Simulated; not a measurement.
# SrCl2 (Fm-3m): phonon inputs changed, part 2 of 2

Aim: a phonon run on SrCl2 (Fm-3m) at the usual settings, then tests of other inputs against it.

DFT LDA, scalar-relativistic, plane waves, norm-conserving pseudopotentials.

So far, highest frequency on the path or at a solved wavevector (cm⁻¹): step 3 (phonons on a q mesh) 236.

**5. Test: a typed displacement of 0.0005 Å**

The change under test: a typed displacement of 0.0005 Å. A short step drowns in force noise and a long one picks up anharmonic terms. Against the base run the input also has finite displacements, to which this key belongs, in place of linear response, in a 2×2×2 supercell and no typed dielectric and Born tensors.

input.yaml

```yaml
crystal:
  lattice:
    - [0.0, 3.3995957201, 3.3995957201]
    - [3.3995957201, 0.0, 3.3995957201]
    - [3.3995957201, 3.3995957201, 0.0]
  atoms:
    - { symbol: Sr, position: [0.0, 0.0, 0.0] }
    - { symbol: Cl, position: [0.25, 0.25, 0.25] }
    - { symbol: Cl, position: [0.75, 0.75, 0.75] }
kpoints:
  mp_grid: { grid: [6, 6, 6] }
hamiltonian:
  xc: lda
  pseudopotentials: { kind: nc }
scf:
  occupations: { method: fixed }
output:
  eigenvalues: true
phonons:
  method: fd
  supercell: [2, 2, 2]
  temperatures: { t_max: 1000, t_step: 50 }
  qpath:
    path:
      - [[0.0, 0.0, 0.0], [0.5, 0.0, 0.5], [0.625, 0.25, 0.625]]
      - [[0.375, 0.375, 0.75], [0.0, 0.0, 0.0], [0.5, 0.5, 0.5], [0.5, 0.25, 0.75], [0.5, 0.0, 0.5]]
    npoints: 10
  amplitude: 0.0005
```

The run is started by

```console
$ dft run input.yaml --threads 4 --pin off --max-ram 7168MiB --backend cpu --events-out ev --progress --plain --runs-dir out
```

What it wrote:

```text
[...]
Crystal: 24 atoms, lattice volume = 628.640 Å³
Basis set: ecut = 925.187132 eV, 39957 PW (Γ)
Bands: 120, of which v1, the nominal top of the filled ones, is band 96 counted from 1 (95 counted from 0)
Symmetry: 384 space group operations
k-points: 4 of 27
[...]
SCF iter   1: F=—  HF=-14661.749136 eV  |F-HF|=—  |Δ(HF+E_count)|=         —  Δρ=5.92e-9  dr2=1.12e-13  ethr=1.00e-12  ⟨swp⟩=3.0  Hψ=1191  notcnv=0
[...]
SCF iter   2: F=-14661.749136 eV  HF=-14661.749136 eV  |F-HF|=5.46e-12  |Δ(HF+E_count)|=  1.82e-12  Δρ=2.64e-9  dr2=2.08e-14  ethr=1.00e-12  ⟨swp⟩=4.0  Hψ=1622  notcnv=0
SCF 1 converged in 2 iterations: F = -14661.749136 eV  dr2 = 2.08e-14
Crystal: 3 atoms, lattice volume = 78.580 Å³
Basis set: ecut = 925.187132 eV, 5029 PW (Γ), exchange–correlation on 96×96×96 points (8 copies of the dense FFT grid, shifted against one another)
Bands: 16, of which v1, the nominal top of the filled ones, is band 12 counted from 1 (11 counted from 0)
Symmetry: 48 space group operations
k-points: 30 of 216 (irreducible under 8 space group operations, time reversal used)
[...]
iter 1 solved again at ethr=2.47e-8 eV; its pass at ethr=3.10e-3 eV (dr2=5.92e-6 eV) is discarded
SCF iter   1: F=—  HF=-1832.718699 eV  |F-HF|=—  |Δ(HF+E_count)|=         —  Δρ=4.06e-7  dr2=4.27e-11  ethr=2.47e-8  ⟨swp⟩=4.3  Hψ=4661  notcnv=0  defer=58
eigensolver tolerance schedule: the retry pair's looser diagonalisation over-reported the residual by 138757.30 of it (diagonalisation noise at an unbounded share of the residual, at the tolerance the schedule requests for it); recorded, not acted on — ethr = c·dr2/N_el stays at c = 1.0e-1
[...]
SCF iter   2: F=—  HF=-1832.718642 eV  |F-HF|=—  |Δ(HF+E_count)|=   5.73e-5  Δρ=2.37e-7  dr2=1.73e-11  ethr=1.00e-12  ⟨swp⟩=9.7  Hψ=3334  notcnv=0
SCF iter   3: F=-1832.718642 eV  HF=-1832.718642 eV  |F-HF|=2.96e-12  |Δ(HF+E_count)|=  5.23e-12  Δρ=1.45e-7  dr2=5.75e-12  ethr=1.00e-12  ⟨swp⟩=1.0  Hψ=1080  notcnv=0
SCF 2 converged in 3 iterations: F = -1832.718642 eV  dr2 = 5.75e-12
[...]
Symmetry: 8 space group operations
k-points: 6 of 27 (time reversal used)
[...]
SCF iter   7: F=-14661.749136 eV  HF=-14661.749136 eV  |F-HF|=3.64e-12  |Δ(HF+E_count)|=  7.28e-12  Δρ=3.35e-9  dr2=6.84e-14  ethr=1.00e-12  ⟨swp⟩=5.0  Hψ=2798  notcnv=0
SCF 3 converged in 7 iterations: F = -14661.749136 eV  dr2 = 6.84e-14
Symmetry: 2 space group operations
k-points: 10 of 27 (time reversal used)
[...]
SCF iter   6: F=-14661.749136 eV  HF=-14661.749136 eV  |F-HF|=3.64e-12  |Δ(HF+E_count)|=  9.09e-12  Δρ=2.68e-9  dr2=5.90e-14  ethr=1.00e-12  ⟨swp⟩=5.0  Hψ=4947  notcnv=0
SCF 4 converged in 6 iterations: F = -14661.749136 eV  dr2 = 5.90e-14
SCF converged after 2 iterations
Free energy (F): -14661.749136 eV
[...]
Internal energy: -14661.749136 eV  (E = F + TS)
E sigma→0 (E₀):  -14661.749136 eV
Fermi energy:    3.676388 eV
[...]
--- Band table (eV) ---
  k-point 0: bands = [... 92 lower, 3.3001, 3.6764, 3.6764, 3.6764, 8.7797, 8.7797, 8.7797, 8.8532, ... 20 higher]
  k-point 1: bands = [... 92 lower, 3.1425, 3.4073, 3.4073, 3.4073, 9.1325, 9.1325, 9.1325, 9.4918, ... 20 higher]
  k-point 2: bands = [... 92 lower, 3.3161, 3.3161, 3.5931, 3.5931, 9.1400, 9.3047, 9.3047, 9.4595, ... 20 higher]
  k-point 3: bands = [... 92 lower, 3.3298, 3.3298, 3.3387, 3.4628, 9.4755, 9.5050, 9.5050, 9.6163, ... 20 higher]
--- Phonons: 2 displaced members + reference (amplitude 0.0005 Å, Σ member SCF iterations 13) ---
  symmetry images taken by strict's conditions (phonons.symmetry_images: auto; settled by a core's charge or kinetic-energy density on sites where symmetry forbids the force that would show it, while other sites can bear one)
  ASR residual: 3.981e-4 → 0.000e0 eV/Å²; symmetrization residual: 4.090e-5 eV/Å²
  largest component of a force at the reference: 2.6e-18 eV/Å
  ASR residual per site (eV/Å²): 3.98e-4 1.87e-4 1.87e-4
  Γ frequencies (cm⁻¹): 0.00 0.00 0.00 155.32 155.32 155.32 191.54 191.54 191.54
  Unit cell's response to a homogeneous field, on a k mesh of 6×6×6: 1 representative field direction (Σ response iterations 7)
  ε∞ (high-frequency dielectric tensor):
        3.129419    -0.000000    -0.000000
        0.000000     3.129419    -0.000000
        0.000000     0.000000     3.129419
  ε⁰ (static dielectric tensor): not given — the deck does not say what the cell's rigid motions are, and on a molecule in a box or a wire the rigid rotations would enter the sum over the modes at Γ. For a crystal or a slab, whose only rigid motions are the translations, set phonons.rigid_motions: translations.
  Born effective charges Z* (e; rows j = field, columns β = displacement):
    site 0:
         2.48893    0.00000   -0.00000
        -0.00000    2.48893   -0.00000
         0.00000    0.00000    2.48893
    site 1:
        -1.24447   -0.00000    0.00000
         0.00000   -1.24447    0.00000
         0.00000   -0.00000   -1.24447
    site 2:
        -1.24447   -0.00000    0.00000
         0.00000   -1.24447    0.00000
         0.00000   -0.00000   -1.24447
  Z* charge neutrality: 1.623e-5 e pre-enforcement
[...]
optical modes at Γ without the LO–TO term, one row a degenerate level:
      ω (cm⁻¹)  modes    IR ((D/Å)²/amu)
        155.32      3            10.9407
        191.54      3             0.0000
  optical modes at Γ + LO–TO along q̂ = [1.0000, 0.0000, 0.0000]:
      ω (cm⁻¹)  modes    IR ((D/Å)²/amu)
        155.32      2             7.2938
        191.54      3             0.0000
        236.13      1             3.6469
  optical modes at Γ + LO–TO along q̂ = [0.0000, 1.0000, 0.0000]:
      ω (cm⁻¹)  modes    IR ((D/Å)²/amu)
        155.32      2             7.2938
        191.54      3             0.0000
        236.13      1             3.6469
  optical modes at Γ + LO–TO along q̂ = [0.0000, 0.0000, 1.0000]:
      ω (cm⁻¹)  modes    IR ((D/Å)²/amu)
        155.32      2             7.2938
        191.54      3             0.0000
        236.13      1             3.6469
[...]
```

The job ended after 96 s (4 threads of Arm Neoverse V1, shared host; peak memory 4.3 GiB).

This step gave:

| Item | Value |
| --- | --- |
| atoms in the supercell | 24 |
| sum-rule residual before enforcement | 3.98e-4 eV/Å² |
| miss of the charge sum rule | 1.62e-5 e |
| logarithmic mean frequency | 133.8 cm⁻¹ |

Without the LO-TO term. Patterns of degenerate modes are one choice out of their space. The modes at Γ (shares of kinetic energy by element, %):

| mode | frequency (cm⁻¹) | symmetry | Sr % | Cl % |
| --- | --- | --- | --- | --- |
| 1 | 0.0 | acoustic | 55 | 45 |
| 2 | 0.0 | acoustic | 55 | 45 |
| 3 | 0.0 | acoustic | 55 | 45 |
| 4 | 155.3 | T1u | 45 | 55 |
| 5 | 155.3 | T1u | 45 | 55 |
| 6 | 155.3 | T1u | 45 | 55 |
| 7 | 191.5 | T2g | 0 | 100 |
| 8 | 191.5 | T2g | 0 | 100 |
| 9 | 191.5 | T2g | 0 | 100 |

With finite displacements and a typed displacement of 0.0005 Å in place of linear response, the modes at Γ move by less than 0.1 cm⁻¹.

**6. Test: cold smearing 0.2 eV**

The change under test: cold smearing 0.2 eV. Smearing changes how the states near the Fermi level or the gap screen a displacement. Against the base run the input also has no typed dielectric and Born tensors.

Changes to input.yaml since step 5:

```diff
@@ -15,3 +15,3 @@
 scf:
-  occupations: { method: fixed }
+  occupations: { method: cold, width: 0.2 }
 output:
@@ -19,4 +19,4 @@
 phonons:
-  method: fd
-  supercell: [2, 2, 2]
+  method: dfpt
+  qmesh: [2, 2, 2]
   temperatures: { t_max: 1000, t_step: 50 }
@@ -27,2 +27 @@
     npoints: 10
-  amplitude: 0.0005
```

What it wrote:

```text
[...]
Crystal: 3 atoms, lattice volume = 78.580 Å³
Basis set: ecut = 925.187132 eV, 5029 PW (Γ), exchange–correlation on 96×96×96 points (8 copies of the dense FFT grid, shifted against one another)
Bands: 16, of which v1, the nominal top of the filled ones, is band 12 counted from 1 (11 counted from 0)
Symmetry: 48 space group operations
k-points: 16 of 216
[...]
SCF iter   1: F=—  HF=-1834.001403 eV  |F-HF|=—  |Δ(HF+E_count)|=         —  Δρ=4.41e-2  dr2=2.87e0  ethr=3.10e-3  ⟨swp⟩=7.2  Hψ=1646  notcnv=0
[...]
SCF iter   9: F=-1832.718642 eV  HF=-1832.718642 eV  |F-HF|=4.55e-13  |Δ(HF+E_count)|=  3.07e-11  S|Δr|=    0.00e0  Δρ=5.74e-8  dr2=8.07e-13  ethr=1.00e-12  ⟨swp⟩=10.8  Hψ=2068  notcnv=0
SCF 1 converged in 9 iterations: F = -1832.718642 eV  dr2 = 8.07e-13
[...]
SCF iter   5: F=-1832.718642 eV  HF=-1832.718642 eV  |F-HF|=0.00e0  |Δ(HF+E_count)|=  4.55e-13  S|Δr|=    0.00e0  Δρ=8.64e-8  dr2=2.29e-12  ethr=1.00e-12  ⟨swp⟩=3.8  Hψ=608  notcnv=0
SCF 2 converged in 5 iterations: F = -1832.718642 eV  dr2 = 2.29e-12
k-points: 30 of 216 (irreducible under 8 space group operations, time reversal used)
[...]
SCF iter   3: F=-1832.718642 eV  HF=-1832.718642 eV  |F-HF|=3.87e-12  |Δ(HF+E_count)|=  4.77e-12  Δρ=1.74e-7  dr2=8.13e-12  ethr=1.00e-12  ⟨swp⟩=1.0  Hψ=1080  notcnv=0
SCF 3 converged in 3 iterations: F = -1832.718642 eV  dr2 = 8.13e-12
[...]
SCF converged after 9 iterations
Stability not checked: this state was not tested for a lower state beside it, because cold or Methfessel-Paxton smearing, or corrected tetrahedra, fill the levels in a way that the test cannot read (fill_not_monotonic; see scf.lower_state_search)
Free energy (F): -1832.718642 eV
[...]
Internal energy: -1832.718642 eV  (E = F + TS)
E sigma→0 (E₀):  -1832.718642 eV
Fermi energy:    6.369037 eV
Step filling:    the computed levels leave a gap of 5.1033 eV = 25.5 smearing widths at the electron count; against every level under it full and every level over it empty, smearing changes F+E_penalty+E_count by +2.37e-75 meV and its σ→0 estimate by -2.13e-71 meV
[...]
--- Band table (eV; the first three rows and the last of 16) ---
  k-point 0: bands = [... 8 lower, 1.2094, 3.3001, 3.3001, 3.3001, 8.8532, 9.4572, 9.4572, 12.4353]
  k-point 1: bands = [... 8 lower, 1.4387, 2.9332, 3.1216, 3.1216, 9.4918, 9.7147, 9.7147, 11.5324]
  k-point 2: bands = [... 8 lower, 1.8709, 2.3271, 2.7443, 2.7443, 10.0937, 10.0937, 10.3092, 11.7410]
  k-point 15: bands = [... 8 lower, 1.9170, 2.7186, 3.2685, 3.5931, 9.3047, 10.7628, 10.8093, 11.0919]
[...]
ASR residual: 1.827e-4 → 0.000e0 eV/Å²; symmetrization residual: 1.309e-6 eV/Å²
  ASR residual per site (eV/Å²): 1.83e-4 2.69e-5 2.69e-5
  Γ frequencies (cm⁻¹): 0.00 0.00 0.00 155.32 155.32 155.32 191.53 191.53 191.53
[...]
ε∞ (high-frequency dielectric tensor):
        3.129419     0.000000     0.000000
        0.000000     3.129419    -0.000000
       -0.000000     0.000000     3.129419
[...]
Born effective charges Z* (e; rows j = field, columns β = displacement):
    site 0:
         2.48893    0.00000    0.00000
         0.00000    2.48893    0.00000
         0.00000   -0.00000    2.48893
    site 1:
        -1.24447    0.00000    0.00000
        -0.00000   -1.24447   -0.00000
         0.00000    0.00000   -1.24447
    site 2:
        -1.24447   -0.00000   -0.00000
        -0.00000   -1.24447   -0.00000
         0.00000    0.00000   -1.24447
  Z* charge neutrality: 1.662e-5 e pre-enforcement
[...]
optical modes at Γ without the LO–TO term, one row a degenerate level:
      ω (cm⁻¹)  modes    IR ((D/Å)²/amu)
        155.32      3            10.9407
        191.53      3             0.0000
  optical modes at Γ + LO–TO along q̂ = [1.0000, 0.0000, 0.0000]:
      ω (cm⁻¹)  modes    IR ((D/Å)²/amu)
        155.32      2             7.2938
        191.53      3             0.0000
        236.12      1             3.6469
  optical modes at Γ + LO–TO along q̂ = [0.0000, 1.0000, 0.0000]:
      ω (cm⁻¹)  modes    IR ((D/Å)²/amu)
        155.32      2             7.2938
        191.53      3             0.0000
        236.12      1             3.6469
  optical modes at Γ + LO–TO along q̂ = [0.0000, 0.0000, 1.0000]:
      ω (cm⁻¹)  modes    IR ((D/Å)²/amu)
        155.32      2             7.2938
        191.53      3             0.0000
        236.12      1             3.6469
--- Phonons (arbitrary-q DFPT): 3 irreducible q on the 2×2×2 mesh ---
[...]
interpolated dispersion: 63 rows × 9 modes
[...]
```

Elapsed: 43 s, on 4 threads; peak memory 0.86 GiB; 2.8 min of CPU time.

This step gave:

| Item | Value |
| --- | --- |
| sum-rule residual before enforcement | 1.83e-4 eV/Å² |
| miss of the charge sum rule | 1.66e-5 e |
| logarithmic mean frequency | 133.7 cm⁻¹ |

Frequencies (cm⁻¹) solved at each irreducible wavevector; negative means imaginary. Frequencies by wavevector, by row:

| q in reciprocal lattice units | star | mode 1 | mode 2 | mode 3 | mode 4 | mode 5 | mode 6 | mode 7 | mode 8 | mode 9 |
| --- | --- | --- | --- | --- | --- | --- | --- | --- | --- | --- |
| 0 0 0 | 1 | 0 | 0 | 0 | 155.3 | 155.3 | 155.3 | 191.5 | 191.5 | 191.5 |
| 0 0 -0.5 | 4 | 69.1 | 69.1 | 140.1 | 168.3 | 168.3 | 172.6 | 172.9 | 172.9 | 185.7 |
| 0 -0.5 -0.5 | 3 | 84.2 | 84.2 | 90.1 | 116 | 116 | 158.7 | 200.7 | 200.7 | 216.8 |

Without the LO-TO term. Patterns of degenerate modes are one choice out of their space. Modes at Γ, with each element's share of the kinetic energy:

| mode | frequency (cm⁻¹) | symmetry | Sr % | Cl % |
| --- | --- | --- | --- | --- |
| 1 | 0.0 | acoustic | 55 | 45 |
| 2 | 0.0 | acoustic | 55 | 45 |
| 3 | 0.0 | acoustic | 55 | 45 |
| 4 | 155.3 | T1u | 45 | 55 |
| 5 | 155.3 | T1u | 45 | 55 |
| 6 | 155.3 | T1u | 45 | 55 |
| 7 | 191.5 | T2g | 0 | 100 |
| 8 | 191.5 | T2g | 0 | 100 |
| 9 | 191.5 | T2g | 0 | 100 |

With cold smearing 0.2 eV the modes on the same q mesh, paired by rank, move by less than 0.1 cm⁻¹. The gap is many times the width, so the smearing changes the occupations by next to nothing.

**7. Test: first element's mass doubled**

The change under test: first element's mass doubled. Force constants stay, and frequencies scale with the masses. Against the base run the input also has no typed dielectric and Born tensors.

Changes to input.yaml since step 6:

```diff
@@ -15,3 +15,3 @@
 scf:
-  occupations: { method: cold, width: 0.2 }
+  occupations: { method: fixed }
 output:
@@ -27 +27,2 @@
     npoints: 10
+  masses: [{ species: Sr, mass: 175.24 }]
```

What it wrote:

```text
[...]
Crystal: 3 atoms, lattice volume = 78.580 Å³
Basis set: ecut = 925.187132 eV, 5029 PW (Γ), exchange–correlation on 96×96×96 points (8 copies of the dense FFT grid, shifted against one another)
Bands: 16, of which v1, the nominal top of the filled ones, is band 12 counted from 1 (11 counted from 0)
Symmetry: 48 space group operations
k-points: 16 of 216
[...]
SCF iter   1: F=—  HF=-1834.005296 eV  |F-HF|=—  |Δ(HF+E_count)|=         —  Δρ=4.42e-2  dr2=2.91e0  ethr=3.10e-3  ⟨swp⟩=6.0  Hψ=1483  notcnv=0  defer=28
[...]
SCF iter   9: F=-1832.718642 eV  HF=-1832.718642 eV  |F-HF|=5.46e-12  |Δ(HF+E_count)|=  2.82e-11  Δρ=1.18e-7  dr2=7.65e-12  ethr=1.00e-12  ⟨swp⟩=9.7  Hψ=2441  notcnv=0
SCF 1 converged in 9 iterations: F = -1832.718642 eV  dr2 = 7.65e-12
k-points: 30 of 216 (irreducible under 8 space group operations, time reversal used)
[...]
SCF iter   3: F=-1832.718642 eV  HF=-1832.718642 eV  |F-HF|=2.73e-12  |Δ(HF+E_count)|=  4.55e-12  Δρ=1.45e-7  dr2=5.58e-12  ethr=1.00e-12  ⟨swp⟩=1.0  Hψ=1080  notcnv=0
SCF 2 converged in 3 iterations: F = -1832.718642 eV  dr2 = 5.58e-12
[...]
SCF converged after 9 iterations
Free energy (F): -1832.718642 eV
[...]
Internal energy: -1832.718642 eV  (E = F + TS)
E sigma→0 (E₀):  -1832.718642 eV
Fermi energy:    3.676386 eV
[...]
--- Band table (eV; the first three rows and the last of 16) ---
  k-point 0: bands = [... 8 lower, 1.2094, 3.3001, 3.3001, 3.3001, 8.8532, 9.4572, 9.4572, 12.4353]
  k-point 1: bands = [... 8 lower, 1.4387, 2.9332, 3.1216, 3.1216, 9.4918, 9.7147, 9.7147, 11.5324]
  k-point 2: bands = [... 8 lower, 1.8709, 2.3271, 2.7443, 2.7443, 10.0937, 10.0937, 10.3092, 11.7410]
  k-point 15: bands = [... 8 lower, 1.9170, 2.7186, 3.2685, 3.5931, 9.3047, 10.7628, 10.8093, 11.0919]
[...]
ASR residual: 1.563e-4 → 0.000e0 eV/Å²; symmetrization residual: 1.569e-6 eV/Å²
  ASR residual per site (eV/Å²): 1.51e-4 1.56e-4 1.56e-4
  Γ frequencies (cm⁻¹): 0.00 0.00 0.00 136.85 136.85 136.85 191.53 191.53 191.53
[...]
ε∞ (high-frequency dielectric tensor):
        3.129419    -0.000000     0.000000
        0.000000     3.129419    -0.000000
        0.000000    -0.000000     3.129419
[...]
Born effective charges Z* (e; rows j = field, columns β = displacement):
    site 0:
         2.48893    0.00000    0.00000
         0.00000    2.48893   -0.00000
         0.00000    0.00000    2.48893
    site 1:
        -1.24447   -0.00000   -0.00000
         0.00000   -1.24447    0.00000
         0.00000   -0.00000   -1.24447
    site 2:
        -1.24447    0.00000    0.00000
         0.00000   -1.24447    0.00000
         0.00000   -0.00000   -1.24447
  Z* charge neutrality: 1.715e-5 e pre-enforcement
[...]
optical modes at Γ without the LO–TO term, one row a degenerate level:
      ω (cm⁻¹)  modes    IR ((D/Å)²/amu)
        136.85      3             8.4940
        191.53      3             0.0000
  optical modes at Γ + LO–TO along q̂ = [1.0000, 0.0000, 0.0000]:
      ω (cm⁻¹)  modes    IR ((D/Å)²/amu)
        136.85      2             5.6627
        191.53      3             0.0000
        208.05      1             2.8313
  optical modes at Γ + LO–TO along q̂ = [0.0000, 1.0000, 0.0000]:
      ω (cm⁻¹)  modes    IR ((D/Å)²/amu)
        136.85      2             5.6627
        191.53      3             0.0000
        208.05      1             2.8313
  optical modes at Γ + LO–TO along q̂ = [0.0000, 0.0000, 1.0000]:
      ω (cm⁻¹)  modes    IR ((D/Å)²/amu)
        136.85      2             5.6627
        191.53      3             0.0000
        208.05      1             2.8313
--- Phonons (arbitrary-q DFPT): 3 irreducible q on the 2×2×2 mesh ---
[...]
interpolated dispersion: 63 rows × 9 modes
[...]
```

The job ended after 43 s (4 threads; peak memory 0.83 GiB; 2.8 min of CPU time).

Numbers from this step:

- sum-rule residual before enforcement: 1.56e-4 eV/Å²
- miss of the charge sum rule: 1.71e-5 e
- highest frequency on the path or at a solved wavevector: 216.8 cm⁻¹
- mean frequency: 132.9 cm⁻¹
- Debye temperature (second moment): 267 K
- logarithmic mean frequency: 119.2 cm⁻¹
- lowest optical zone-centre mode: 136.8 cm⁻¹
- top of the zone-centre spectrum with the field: 208.1 cm⁻¹
- lowest mode on the q mesh (acoustic modes at Γ apart): 51.66 cm⁻¹
- zero-point energy per atom: 24.72 meV
- heat capacity at 300 K: 23.99 J/(mol atoms K)
- vibrational entropy at 300 K: 39.38 J/(mol atoms K)

Frequencies (cm⁻¹) solved at each irreducible wavevector; negative means imaginary. Frequencies by wavevector, by row:

| q in reciprocal lattice units | star | mode 1 | mode 2 | mode 3 | mode 4 | mode 5 | mode 6 | mode 7 | mode 8 | mode 9 |
| --- | --- | --- | --- | --- | --- | --- | --- | --- | --- | --- |
| 0 0 0 | 1 | 0 | 0 | 0 | 136.8 | 136.8 | 136.8 | 191.5 | 191.5 | 191.5 |
| 0 0 -0.5 | 4 | 51.7 | 51.7 | 99.5 | 163.7 | 163.7 | 168.3 | 168.3 | 171.8 | 185.7 |
| 0 -0.5 -0.5 | 3 | 61 | 61 | 90.1 | 112.2 | 116 | 116 | 196.1 | 196.1 | 216.8 |

With first element's mass doubled the modes on the same q mesh, paired by rank, move by up to 42.7 cm⁻¹.

**8. What came out**

```
highest optical mode at the zone centre (no LO-TO term), base                             : 192 cm⁻¹
lowest optical zone-centre mode, base                                                     : 155 cm⁻¹
highest optical mode at the zone centre (no LO-TO term), a typed displacement of 0.0005 Å : 192 cm⁻¹
lowest optical zone-centre mode, a typed displacement of 0.0005 Å                         : 155 cm⁻¹
highest optical mode at the zone centre (no LO-TO term), cold smearing 0.2 eV             : 192 cm⁻¹
lowest optical zone-centre mode, cold smearing 0.2 eV                                     : 155 cm⁻¹
highest optical mode at the zone centre (no LO-TO term), first element's mass doubled     : 192 cm⁻¹
lowest optical zone-centre mode, first element's mass doubled                             : 137 cm⁻¹
```

In words: Of the tests that ran, the largest move (42.7 cm⁻¹) comes with first element's mass doubled. With Raman by displacements the run was refused at the start: Raman tensors asked of finite displacements. With finite displacements and a typed displacement of 0.0005 Å in place of linear response, the modes at Γ move by less than 0.1 cm⁻¹. With cold smearing 0.2 eV the modes on the same q mesh, paired by rank, move by less than 0.1 cm⁻¹. The gap is many times the width, so the smearing changes the occupations by next to nothing. With first element's mass doubled the modes on the same q mesh, paired by rank, move by up to 42.7 cm⁻¹. The program warns that the interpolation holds no quadrupole term, so branches close to Γ can be off in this crystal. These are harmonic frequencies at zero temperature: anharmonic shifts, linewidths and thermal expansion are left out.

[Logs are printed without paths, hosts, clocks, repeated set-up lines and the standing remarks that a program may print on its own settings, such as how far it seeks lower states.]

[Hosts, paths, dates, database ids (printed as entryN), source tags and the programs' standing remarks are cut or masked in the printed files.]
